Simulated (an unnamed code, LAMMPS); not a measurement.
# S in place of O at several sites of amorphous SiO1.8 (764 atoms)

At which site of amorphous SiO1.8 (764 atoms) does S in place of O cost least, and what about the site decides it?

Program: the unnamed code. Level of theory: Kohn-Sham DFT, PBE, PAW (set soft_2), plane waves. Results are calculated unless marked as measured.

## Step 1: The starting structure

The cell holds 764 atoms: 273 Si and 491 O. Its edges and angles: a = 22.526 Å, b = 22.526 Å, c = 22.526 Å, α = 90.0°, β = 90.0°, γ = 90.0°. 764 atoms (273 Si, 491 O) placed at random at 2.25 g/cm³, melted at 5000 K for 10 ps at fixed volume with the Tersoff Si-O potential (Munetoh et al., Comput. Mater. Sci. 39, 334 (2007)). Quenched from 5000 K to 500 K at 500 K/ps and fixed volume, held 5 ps.

Limits known from the start: The quench rate of 500 K/ps far exceeds what a furnace or splat quench reaches, so expect more defects and frozen-in strain than in a real sample. The network of bonds at the start is that of the classical potential that made the cell, and needn't be the one that DFT or experiment would give. Sampling is at Γ alone, for a cell whose shortest periodic width is 23 Å.

## Step 2: Single point at the start

The forces at the start show how far the geometry lies from a minimum of this functional.

input.yaml

```yaml
crystal:
  lattice:
    - [22.5263, 0.0, 0.0]
    - [0.0, 22.5263, 0.0]
    - [0.0, 0.0, 22.5263]
  atoms:
    - { symbol: Si, position: [0.85475, 0.51133, 0.60008] }
    - { symbol: Si, position: [0.09225, 0.90007, 0.22857] }
    - { symbol: Si, position: [0.32189, 0.5531, 0.15239] }
    - { symbol: Si, position: [0.62913, 0.53505, 0.47063] }
    - { symbol: Si, position: [0.78942, 0.38381, 0.57766] }
    - { symbol: Si, position: [0.05474, 0.24694, 0.99108] }
    - { symbol: Si, position: [0.66632, 0.40802, 0.51541] }
    - { symbol: Si, position: [0.2074, 0.47723, 0.98874] }
    - { symbol: Si, position: [0.96461, 0.51549, 0.82911] }
    - { symbol: Si, position: [0.8924, 0.87561, 0.99565] }
    - { symbol: Si, position: [0.09081, 0.39906, 0.88847] }
    - { symbol: Si, position: [0.54925, 0.22504, 0.3422] }
    - { symbol: Si, position: [0.52353, 0.63138, 0.4349] }
    - { symbol: Si, position: [0.41521, 0.48623, 0.6134] }
    - { symbol: Si, position: [0.21552, 0.47473, 0.27627] }
    - { symbol: Si, position: [0.83101, 0.86484, 0.56079] }
    - { symbol: Si, position: [0.66855, 0.59752, 0.94636] }
    - { symbol: Si, position: [0.65234, 0.43394, 0.76888] }
    - { symbol: Si, position: [0.34023, 0.62585, 0.25881] }
    - { symbol: Si, position: [0.2081, 0.2975, 0.01203] }
    - { symbol: Si, position: [0.34318, 0.51042, 0.98048] }
    - { symbol: Si, position: [0.57366, 0.89837, 0.40673] }
    - { symbol: Si, position: [0.66239, 0.75536, 0.86847] }
    - { symbol: Si, position: [0.70088, 0.21636, 0.36325] }
    - { symbol: Si, position: [0.27534, 0.32214, 0.8937] }
    - { symbol: Si, position: [0.26031, 0.56925, 0.79711] }
    - { symbol: Si, position: [0.21522, 0.91411, 0.66906] }
    - { symbol: Si, position: [0.87947, 0.54882, 0.35712] }
    - { symbol: Si, position: [0.66797, 0.64616, 0.18998] }
    - { symbol: Si, position: [0.98593, 0.13318, 0.98236] }
    - { symbol: Si, position: [0.42314, 0.63079, 0.0745] }
    - { symbol: Si, position: [0.16704, 0.63082, 0.88664] }
    [... 726 atom lines left out ...]
    - { symbol: O, position: [0.7068, 0.49242, 0.09587] }
    - { symbol: O, position: [0.64316, 0.2164, 0.70914] }
    - { symbol: O, position: [0.73432, 0.20367, 0.42706] }
    - { symbol: O, position: [0.77917, 0.61838, 0.67388] }
    - { symbol: O, position: [0.40031, 0.48193, 0.01536] }
    - { symbol: O, position: [0.04025, 0.38769, 0.06132] }
kpoints:
  mp_grid: { grid: [1, 1, 1] }
hamiltonian:
  xc: pbe
scf:
  occupations: { method: fermi_dirac, width: 0.05 }
output:
  forces: true
```

Launch:

```sh
dft run input.yaml --threads 32 --pin off --max-ram 143360MiB --backend cuda --events-out ev --progress --plain --runs-dir out
```

Numbers of over 12 decimals in the logs are rounded to 6 here.

The log of the run:

```text
[...]
Pseudopotentials: kind: paw
Pseudopotential: Si, paw, valence charge 4, recommended cutoff 420 eV (normal), Si.paw
Pseudopotential: O, paw, valence charge 6, recommended cutoff 420 eV (normal), O.paw
[... 5 lines on functional and potentials left out ...]
device memory: the entry about to start is reckoned to put 65.4 GiB on a device that reports 182.5 GiB free
GPU FFT provider: cuFFT
GPU libraries: cuBLAS 13.8.1, cuFFT 12.4.0, cuSOLVER 12.3.2
GPU matrix products: emulated (plane waves: as basis.precision tells), large ones in fixed point in workspaces of 1.00 GiB
Crystal: 764 atoms, lattice volume = 11430.615 Å³
Basis set: ecut = 420 eV, 223135 PW (Γ), exchange–correlation on 320×320×320 points (8 copies of the dense FFT grid, shifted against one another)
Bands: 2783, of which v1, the nominal top of the filled ones, is band 2019 counted from 1 (2018 counted from 0)
Symmetry: 1 space group operations
Space group: P1 (ITA 1), of the structure as read, at distance tolerance 2.3e-4 Å
k-points: 1
[... 5 lines on functional and potentials left out ...]
Initial density: superposition of atomic densities (neutral atoms: chi_scale 0, normalization atom), corrected by the library's trained network
Initial wavefunctions: pseudopotential atomic-orbital guess
GPU buffer pool allocated for 4096000 grid points (all kernels)
GPU transforms: local potential and band sums: pruned to the plane-wave sphere, on 150×150×150
GPU projectors: on the FFT box's points about the atoms, with room for 4658872 of them (16 bands a pass); a geometry past the room, sums that fail their trial, or a want of GPU memory keeps the tables, and a block in half precision can take them where they are the faster
[...]
SCF iter   1: F=—  HF=-452511.973671 eV  |F-HF|=—  |Δ(HF+E_count)|=         —  Δρ=1.14e-2  dr2=7.17e1  ethr=1.77e-3  ⟨swp⟩=6.0  Hψ=13318  notcnv=0  defer=362
preconditioner: auto → LDOS  [metal: Δε(μ)=0.024 eV  Ē_g=14.722 eV  σ=0.050 eV  W_gap=0.12  n_scr=2324 (ndim 8)  ℏωp=22.0 eV  f_vac=0.206  D(μ)=98.86/eV (n_scr^D=388)  β→1.0]
[...]
SCF iter  22: F=—  HF=-452505.836119 eV  |F-HF|=—  |Δ(HF+E_count)|=   6.19e-8  Δρ=3.25e-6  dr2=2.15e-6  ethr=1.28e-10  ⟨swp⟩=3.0  Hψ=3800  notcnv=0  defer=658
SCF iter  23: F=-452505.836118 eV  HF=-452505.836119 eV  |F-HF|=5.72e-7  |Δ(HF+E_count)|=   4.88e-8  Δρ=2.02e-6  dr2=8.51e-7  ethr=2.48e-11  ⟨swp⟩=4.0  Hψ=6444  notcnv=0
SCF 1 converged in 23 iterations: F = -452505.836118 eV  dr2 = 8.51e-7
[...]
SCF converged after 23 iterations
Free energy (F): -452505.836118 eV
Harris-Foulkes:  -452505.836119 eV  (|F-HF|=5.72e-7)
Internal energy: -452504.745482 eV  (E = F + TS)
E sigma→0 (E₀):  -452505.290800 eV
Entropy (-TS):   -1.090636 eV (-1.428 meV/atom)
Fermi energy:    5.314781 eV
--- Per-component energies (eV) ---
[...]
Σ components = -452505.836118   (vs F -452505.836118, Δ=0.00e0)
--- Forces (eV/Å), atoms counted from 1 ---
[... 764 lines of forces left out ...]
  max |Σ_I F_I| component: 8.66e-5 eV/Å
```

Wall time 15 s (1 × NVIDIA GB200 with 32 threads of Arm Neoverse V2, shared host); peak memory 2.8 GiB.

Reading the cycles: dr2 is the Hartree energy of the density residual (eV), the measure of convergence; HF is the Harris–Foulkes estimate of the energy, which meets the free energy F at convergence.

That memory is the host's; the program planned 65.4 GiB on the GPU.

The r.m.s. force at the start is 1.9 eV/Å.

## Step 3: Relaxation

The atoms are relaxed in the fixed cell, aiming at the force tolerance of the input.

input.yaml

```yaml
crystal:
  lattice:
    - [22.5263, 0.0, 0.0]
    - [0.0, 22.5263, 0.0]
    - [0.0, 0.0, 22.5263]
  atoms:
    [... the 764 atom lines of step 2 ...]
kpoints:
  mp_grid: { grid: [1, 1, 1] }
hamiltonian:
  xc: pbe
scf:
  occupations: { method: fermi_dirac, width: 0.05 }
output:
  forces: true
relax:
  f_tol: 0.05
  max_steps: 120
```

The log of the run:

```text
The last accepted step is kept in <dir> (removed where the run ends without a failure and the disk answers)
Engine: dft, aarch64-unknown-linux-gnu
Pseudopotentials: kind: paw
Pseudopotential: Si, paw, valence charge 4, recommended cutoff 420 eV (normal), Si.paw
Pseudopotential: O, paw, valence charge 6, recommended cutoff 420 eV (normal), O.paw
Functional definition: PBE
  parameter kappa = 0.804
  parameter beta = 0.066725
  exchange = pbe_x(kappa = kappa, mu = beta*pi^2/3)
  correlation = pbe_c(beta = beta)
[...]
Crystal: 764 atoms, lattice volume = 11430.615 Å³
Basis set: ecut = 420 eV, 223135 PW (Γ), exchange–correlation on 320×320×320 points (8 copies of the dense FFT grid, shifted against one another)
Bands: 2783, of which v1, the nominal top of the filled ones, is band 2019 counted from 1 (2018 counted from 0)
Symmetry: 1 space group operations
Space group: P1 (ITA 1), of the structure as read, at distance tolerance 2.3e-4 Å
k-points: 1
Non-local potential: Si, projectors of the file, l = 0: 2, l = 1: 2, l = 2: 2
Non-local potential: O, projectors of the file, l = 0: 2, l = 1: 2, l = 2: 1
PAW form: soft (Blöchl's): semilocal exchange-correlation on the pseudo side does not see the compensation charge
PAW one-centre angular grid: Si, 110 points (default); XC on 64 Gauss nodes
PAW one-centre angular grid: O, 110 points (default); XC on 64 Gauss nodes
Initial density: superposition of atomic densities (neutral atoms: chi_scale 0, normalization atom), corrected by the library's trained network
Initial wavefunctions: pseudopotential atomic-orbital guess
[...]
Functional: x = pbe(κ = 0.804, μ = 0.219515), c = pbe(β = 0.066725)
SCF iter   1: F=—  HF=-452511.973684 eV  |F-HF|=—  |Δ(HF+E_count)|=         —  Δρ=1.14e-2  dr2=7.17e1  ethr=1.77e-3  ⟨swp⟩=6.0  Hψ=13318  notcnv=0  defer=362
preconditioner: auto → LDOS  [metal: Δε(μ)=0.024 eV  Ē_g=14.722 eV  σ=0.050 eV  W_gap=0.12  n_scr=2324 (ndim 8)  ℏωp=22.0 eV  f_vac=0.206  D(μ)=98.86/eV (n_scr^D=388)  β→1.0]
SCF iter   2: F=—  HF=-452535.351659 eV  |F-HF|=—  |Δ(HF+E_count)|=    2.34e1  Δρ=4.19e-2  dr2=6.73e2  ethr=1.77e-3  ⟨swp⟩=3.0  Hψ=4900  notcnv=0  defer=668  recentre
[...]
SCF iter  19: F=-452505.836100 eV  HF=-452505.836121 eV  |F-HF|=2.12e-5  |Δ(HF+E_count)|=   4.65e-7  Δρ=1.22e-5  dr2=3.07e-5  ethr=1.55e-9  ⟨swp⟩=2.0  Hψ=8253  notcnv=0
SCF 1 converged in 19 iterations: F = -452505.836100 eV  dr2 = 3.07e-5
[... from here on, the SCF cycles and remarks between the steps are left out, and one step in 5 is shown ...]
relax step   1: F+E_penalty+E_count = -452505.83609965 eV  Δ(F+E_penalty+E_count) = +0.000e0 eV  max|allowed force component| = 7.773e0 eV/Å  Δτ_max = 0.0000 Å  (19 SCF iters, dr2 threshold 6.25e-5 eV, accepted)
relax step   2: F+E_penalty+E_count = -452591.49097051 eV  Δ(F+E_penalty+E_count) = -8.565e1 eV  max|allowed force component| = 4.596e0 eV/Å  Δτ_max = 0.1949 Å  (16 SCF iters, dr2 threshold 1.00e-4 eV, accepted)
relax step  31: F+E_penalty+E_count = -452803.90883611 eV  Δ(F+E_penalty+E_count) = -1.485e0 eV  max|allowed force component| = 1.488e0 eV/Å  Δτ_max = 0.1953 Å  (13 SCF iters, dr2 threshold 1.00e-4 eV, accepted)
relax step 101: F+E_penalty+E_count = -452828.58450100 eV  Δ(F+E_penalty+E_count) = -2.435e-1 eV  max|allowed force component| = 1.038e0 eV/Å  Δτ_max = 0.1941 Å  (9 SCF iters, dr2 threshold 1.00e-4 eV, accepted)
relax step 113: F+E_penalty+E_count = -452832.36473764 eV  Δ(F+E_penalty+E_count) = -1.568e-2 eV  max|allowed force component| = 6.827e-2 eV/Å  Δτ_max = 0.0361 Å  (13 SCF iters, accepted)
relax step 118: F+E_penalty+E_count = -452832.41433635 eV  Δ(F+E_penalty+E_count) = -1.079e-2 eV  max|allowed force component| = 1.081e-1 eV/Å  Δτ_max = 0.0885 Å  (8 SCF iters, dr2 threshold 9.92e-6 eV, accepted)
relax step 120: F+E_penalty+E_count = -452832.43475917 eV  Δ(F+E_penalty+E_count) = -8.123e-3 eV  max|allowed force component| = 1.349e-1 eV/Å  Δτ_max = 0.0390 Å  (15 SCF iters, accepted)
Step failed. What follows is not a result of the run: it is the report of the last solve that finished, which converged after 15 SCF iterations.
Free energy (F): -452832.434759 eV
Harris-Foulkes:  -452832.434759 eV  (|F-HF|=3.03e-8)
Internal energy: -452832.264889 eV  (E = F + TS)
E sigma→0 (E₀):  -452832.349824 eV
Entropy (-TS):   -0.169871 eV (-0.222 meV/atom)
Fermi energy:    4.570400 eV
--- Per-component energies (eV) ---
  E_band       = -21381.884231
  E_kinetic    = 99250.975198
  E_local      = -333322.752639  (includes V_loc(G=0)·N_el)
  E_nonlocal   = 30069.101290
  E_hartree    = 130290.843867
  E_xc         = -51504.942566
  E_vxc        = -59285.233598  (∫ρ·V_xc dr)
  E_paw        = -217990.091815  (= ΣΔE_a)
  E_vpaw       = -18676.909115  (= ΣTr[D̂ρ^β])
  E_aug_tail   = 1.248930  (compensation charges beyond the density's cutoff)
  E_ewald      = -109626.647155
  E_smearing   = -0.169871  (= −TS)
  E_closure    = 0.000000  (closes the sum)
  Σ components = -452832.434759   (vs F -452832.434759, Δ=0.00e0)
--- Forces (eV/Å), atoms counted from 1 ---
[... 764 lines of forces left out ...]
  max |Σ_I F_I| component: 4.89e-5 eV/Å
End of that report.
this run last wrote the structure of step 120 to <dir>
Error: geometry relaxation did not converge after 120 steps: max|allowed force component| = 1.35e-1 eV/Å (threshold 5.0e-2). Raise `relax.max_steps` over both its present limit and 120, loosen `relax.f_tol`, or start from a geometry closer to equilibrium. Where this run's directory can be resumed (`checkpoint.write`), a resume goes on for up to `relax.max_steps` more
```

Run time: 18 min. Hardware: 1 × NVIDIA GB200 with 32 threads; peak memory 3.1 GiB.

The relaxation was stopped at its limit after 120 steps, 327 eV below its start, with a largest force component of 0.13 eV/Å.

## Step 4: Single point at the relaxed geometry

One more single point at the end of the walk gives the fuller output and checks the residual forces.

input.yaml

```yaml
crystal:
  lattice:
    - [22.5263, 0.0, 0.0]
    - [0.0, 22.5263, 0.0]
    - [0.0, 0.0, 22.5263]
  atoms:
    - { symbol: Si, position: [0.8325, 0.51133, 0.54988] }
    - { symbol: Si, position: [0.09176, 0.908, 0.22625] }
    - { symbol: Si, position: [0.31348, 0.54221, 0.1627] }
    - { symbol: Si, position: [0.64905, 0.51722, 0.49878] }
    - { symbol: Si, position: [0.79221, 0.37656, 0.56646] }
    - { symbol: Si, position: [0.04673, 0.23504, 0.02465] }
    [... 752 atom lines left out ...]
    - { symbol: O, position: [0.69046, 0.49304, 0.0839] }
    - { symbol: O, position: [0.66373, 0.23374, 0.7399] }
    - { symbol: O, position: [0.71069, 0.16038, 0.44591] }
    - { symbol: O, position: [0.78862, 0.63076, 0.68182] }
    - { symbol: O, position: [0.36823, 0.45826, 0.01385] }
    - { symbol: O, position: [0.04794, 0.39713, 0.05674] }
kpoints:
  mp_grid: { grid: [1, 1, 1] }
hamiltonian:
  xc: pbe
scf:
  occupations: { method: fermi_dirac, width: 0.05 }
output:
  forces: true
  stress: true
  populations: true
  dos:
    method: { smearing: { sigma: 0.1 } }
    de: 0.1
    projected: { site_lists: { O: [O], Si: [Si] } }
  eigenvalues: true
  write_density: true
  write_potential: true
  volumetric_format: npy
  elf: true
```

The log of the run:

```text
[...]
GPU FFT provider: cuFFT
GPU libraries: cuBLAS 13.8.1, cuFFT 12.4.0, cuSOLVER 12.3.2
[...]
Crystal: 764 atoms, lattice volume = 11430.615 Å³
Basis set: ecut = 420 eV, 223135 PW (Γ), exchange–correlation on 320×320×320 points (8 copies of the dense FFT grid, shifted against one another)
Bands: 2783, of which v1, the nominal top of the filled ones, is band 2019 counted from 1 (2018 counted from 0)
Symmetry: 1 space group operations
[...]
k-points: 1
[...]
GPU buffer pool allocated for 4096000 grid points (all kernels)
[...]
SCF iter   1: F=—  HF=-452833.828668 eV  |F-HF|=—  |Δ(HF+E_count)|=         —  Δρ=4.56e-3  dr2=9.47e0  ethr=1.77e-3  ⟨swp⟩=6.0  Hψ=13312  notcnv=0  defer=386
[...]
SCF iter  31: F=-452832.434704 eV  HF=-452832.434704 eV  |F-HF|=5.36e-8  |Δ(HF+E_count)|=   2.56e-8  Δρ=6.85e-7  dr2=7.51e-8  ethr=2.48e-12  ⟨swp⟩=19.0  Hψ=25451  notcnv=0
SCF 1 converged in 31 iterations: F = -452832.434704 eV  dr2 = 7.51e-8
[...]
WARN: The input density's exchange-correlation potential varies sharply where the density is thin. Do not read a vacuum level from v_tot or v_xc, or from such a field of the output density. On a cell that repeats whose density bears no net charge and no dipole along the vacuum's axis use v_es (v_loc + v_h of the components); [...]
SCF converged after 31 iterations
Free energy (F): -452832.434704 eV
[...]
Internal energy: -452832.264869 eV  (E = F + TS)
E sigma→0 (E₀):  -452832.349786 eV
Entropy (-TS):   -0.169835 eV (-0.222 meV/atom)
Fermi energy:    4.569974 eV
[...]
--- Forces (eV/Å), atoms counted from 1 ---
[... 764 lines of forces left out ...]
  max |Σ_I F_I| component: 7.83e-5 eV/Å
--- Stress (GPa, compression-positive) ---
       -1.249058      -0.794294      -0.508152
       -0.794294      -1.145229      -0.141300
       -0.508151      -0.141300      -1.273893
  P = ⅓ Tr σ = -1.2227 GPa (-12.227 kbar)
--- Band table (eV) ---
[... left out ...]
--- Löwdin populations: 764 sites ---
  site symbol       q [e]
[... 764 lines, one an atom, left out ...]
  spilling = 0.013941 (of n_electrons = 4038.000000)
```

Wall time 30 s (1 × NVIDIA GB200 with 32 threads); peak memory 7.2 GiB; 79 s of CPU time.

That memory is the host's; the program planned 66.2 GiB on the GPU.

The program notes that the exchange-correlation potential is rough where the density is thin.

Numbers from this run:

```yaml
free_energy: -452832.4347 eV
free_energy_per_atom: -592.7126 eV/atom
scf_cycles: 31
pressure: -1.223 GPa
r_m_s_force_component: 0.01641 eV/Å
longest_force: 0.174 eV/Å
fermi_energy: 4.57 eV
levels_partly_filled_by_over_2_per_cent: 4
spilling_of_the_projection: 0.01394
```

Löwdin charges by element and coordination (they lack the spilled electrons, 0.074 e an atom on average):

```tsv
element	coordination	atoms	mean charge (e)	spread	least	most
O	all	491	-0.769	0.0175	-0.846	-0.696
O	1	3	-0.791	0.0382	-0.846	-0.763
O	2	475	-0.771	0.0149	-0.809	-0.698
O	3	13	-0.716	0.0127	-0.747	-0.696
Si	all	273	1.59	0.269	0.707	1.82
Si	1	1	0.707	0	0.707	0.707
Si	2	15	0.892	0.0502	0.766	0.969
Si	3	16	1.37	0.284	0.883	1.82
Si	4	224	1.65	0.194	0.848	1.81
Si	5	17	1.66	0.134	1.32	1.76
```

States in the cell by windows of 1 eV, zero at the Fermi level; some projections on atomic orbitals stand beside the total:

```tsv
from (eV)	to (eV)	total	O p	Si p	Si s
-10	-9	191.4	137.2	28.4	18.4
-9	-8	311.3	235.6	60.3	7.6
-8	-7	251.4	192.0	45.2	3.4
-7	-6	310.9	253.5	35.8	3.2
-6	-5	515.2	457.9	32.5	3.1
-5	-4	595.2	550.9	22.4	3.5
-4	-3	385.2	358.1	12.9	4.9
-3	-2	115.8	87.3	13.2	11.0
-2	-1	29.9	13.9	6.7	8.0
-1	0	17.3	6.9	5.0	4.7
0	1	6.3	1.0	1.8	2.3
1	2	37.1	4.7	20.4	6.7
2	3	100.0	12.2	48.0	19.7
3	4	150.1	17.0	67.5	29.3
4	5	205.9	22.0	95.0	32.9
```

Between -25 and -10 eV lie 1315 more states.

Not all projections were asked for or kept, so they needn't add up to the total.

The levels nearest the highest filled one (over half full), pooled over k-points and spins:

```tsv
level less the highest filled one (eV)	occupation
-0.665	2
-0.61	2
-0.549	2
-0.125	1.94
-0.0757	1.84
0	1.43
0.068	0.787
0.372	0.003
0.482	0
1.08	0
1.30	0
1.40	0
```

4 levels are partly filled by over 2 % (at Γ alone), and the list of levels jumps by 0.59 eV between +0.48 and +1.08 eV: the Fermi level sits among few, sparse states, as at a band edge, among defect levels or in a metal whose levels bunch into shells on a coarse mesh. Mean Löwdin charges: O -0.77, Si +1.59 e (they miss 1.4 % of the electrons, so they add up to more than the cell's charge). Just under the Fermi level the largest share is Si p (43 % of the projected weight), just over it Si s (47 % of the projected weight).

(Part 1 of 2 ends here.)

[Logs are printed without paths, hosts, clocks, repeated set-up lines and the standing remarks that a program may print on its own settings, such as how far it seeks lower states.]

[Hosts, paths, dates, database ids (printed as entryN), source tags and the programs' standing remarks are cut or masked in the printed files.]
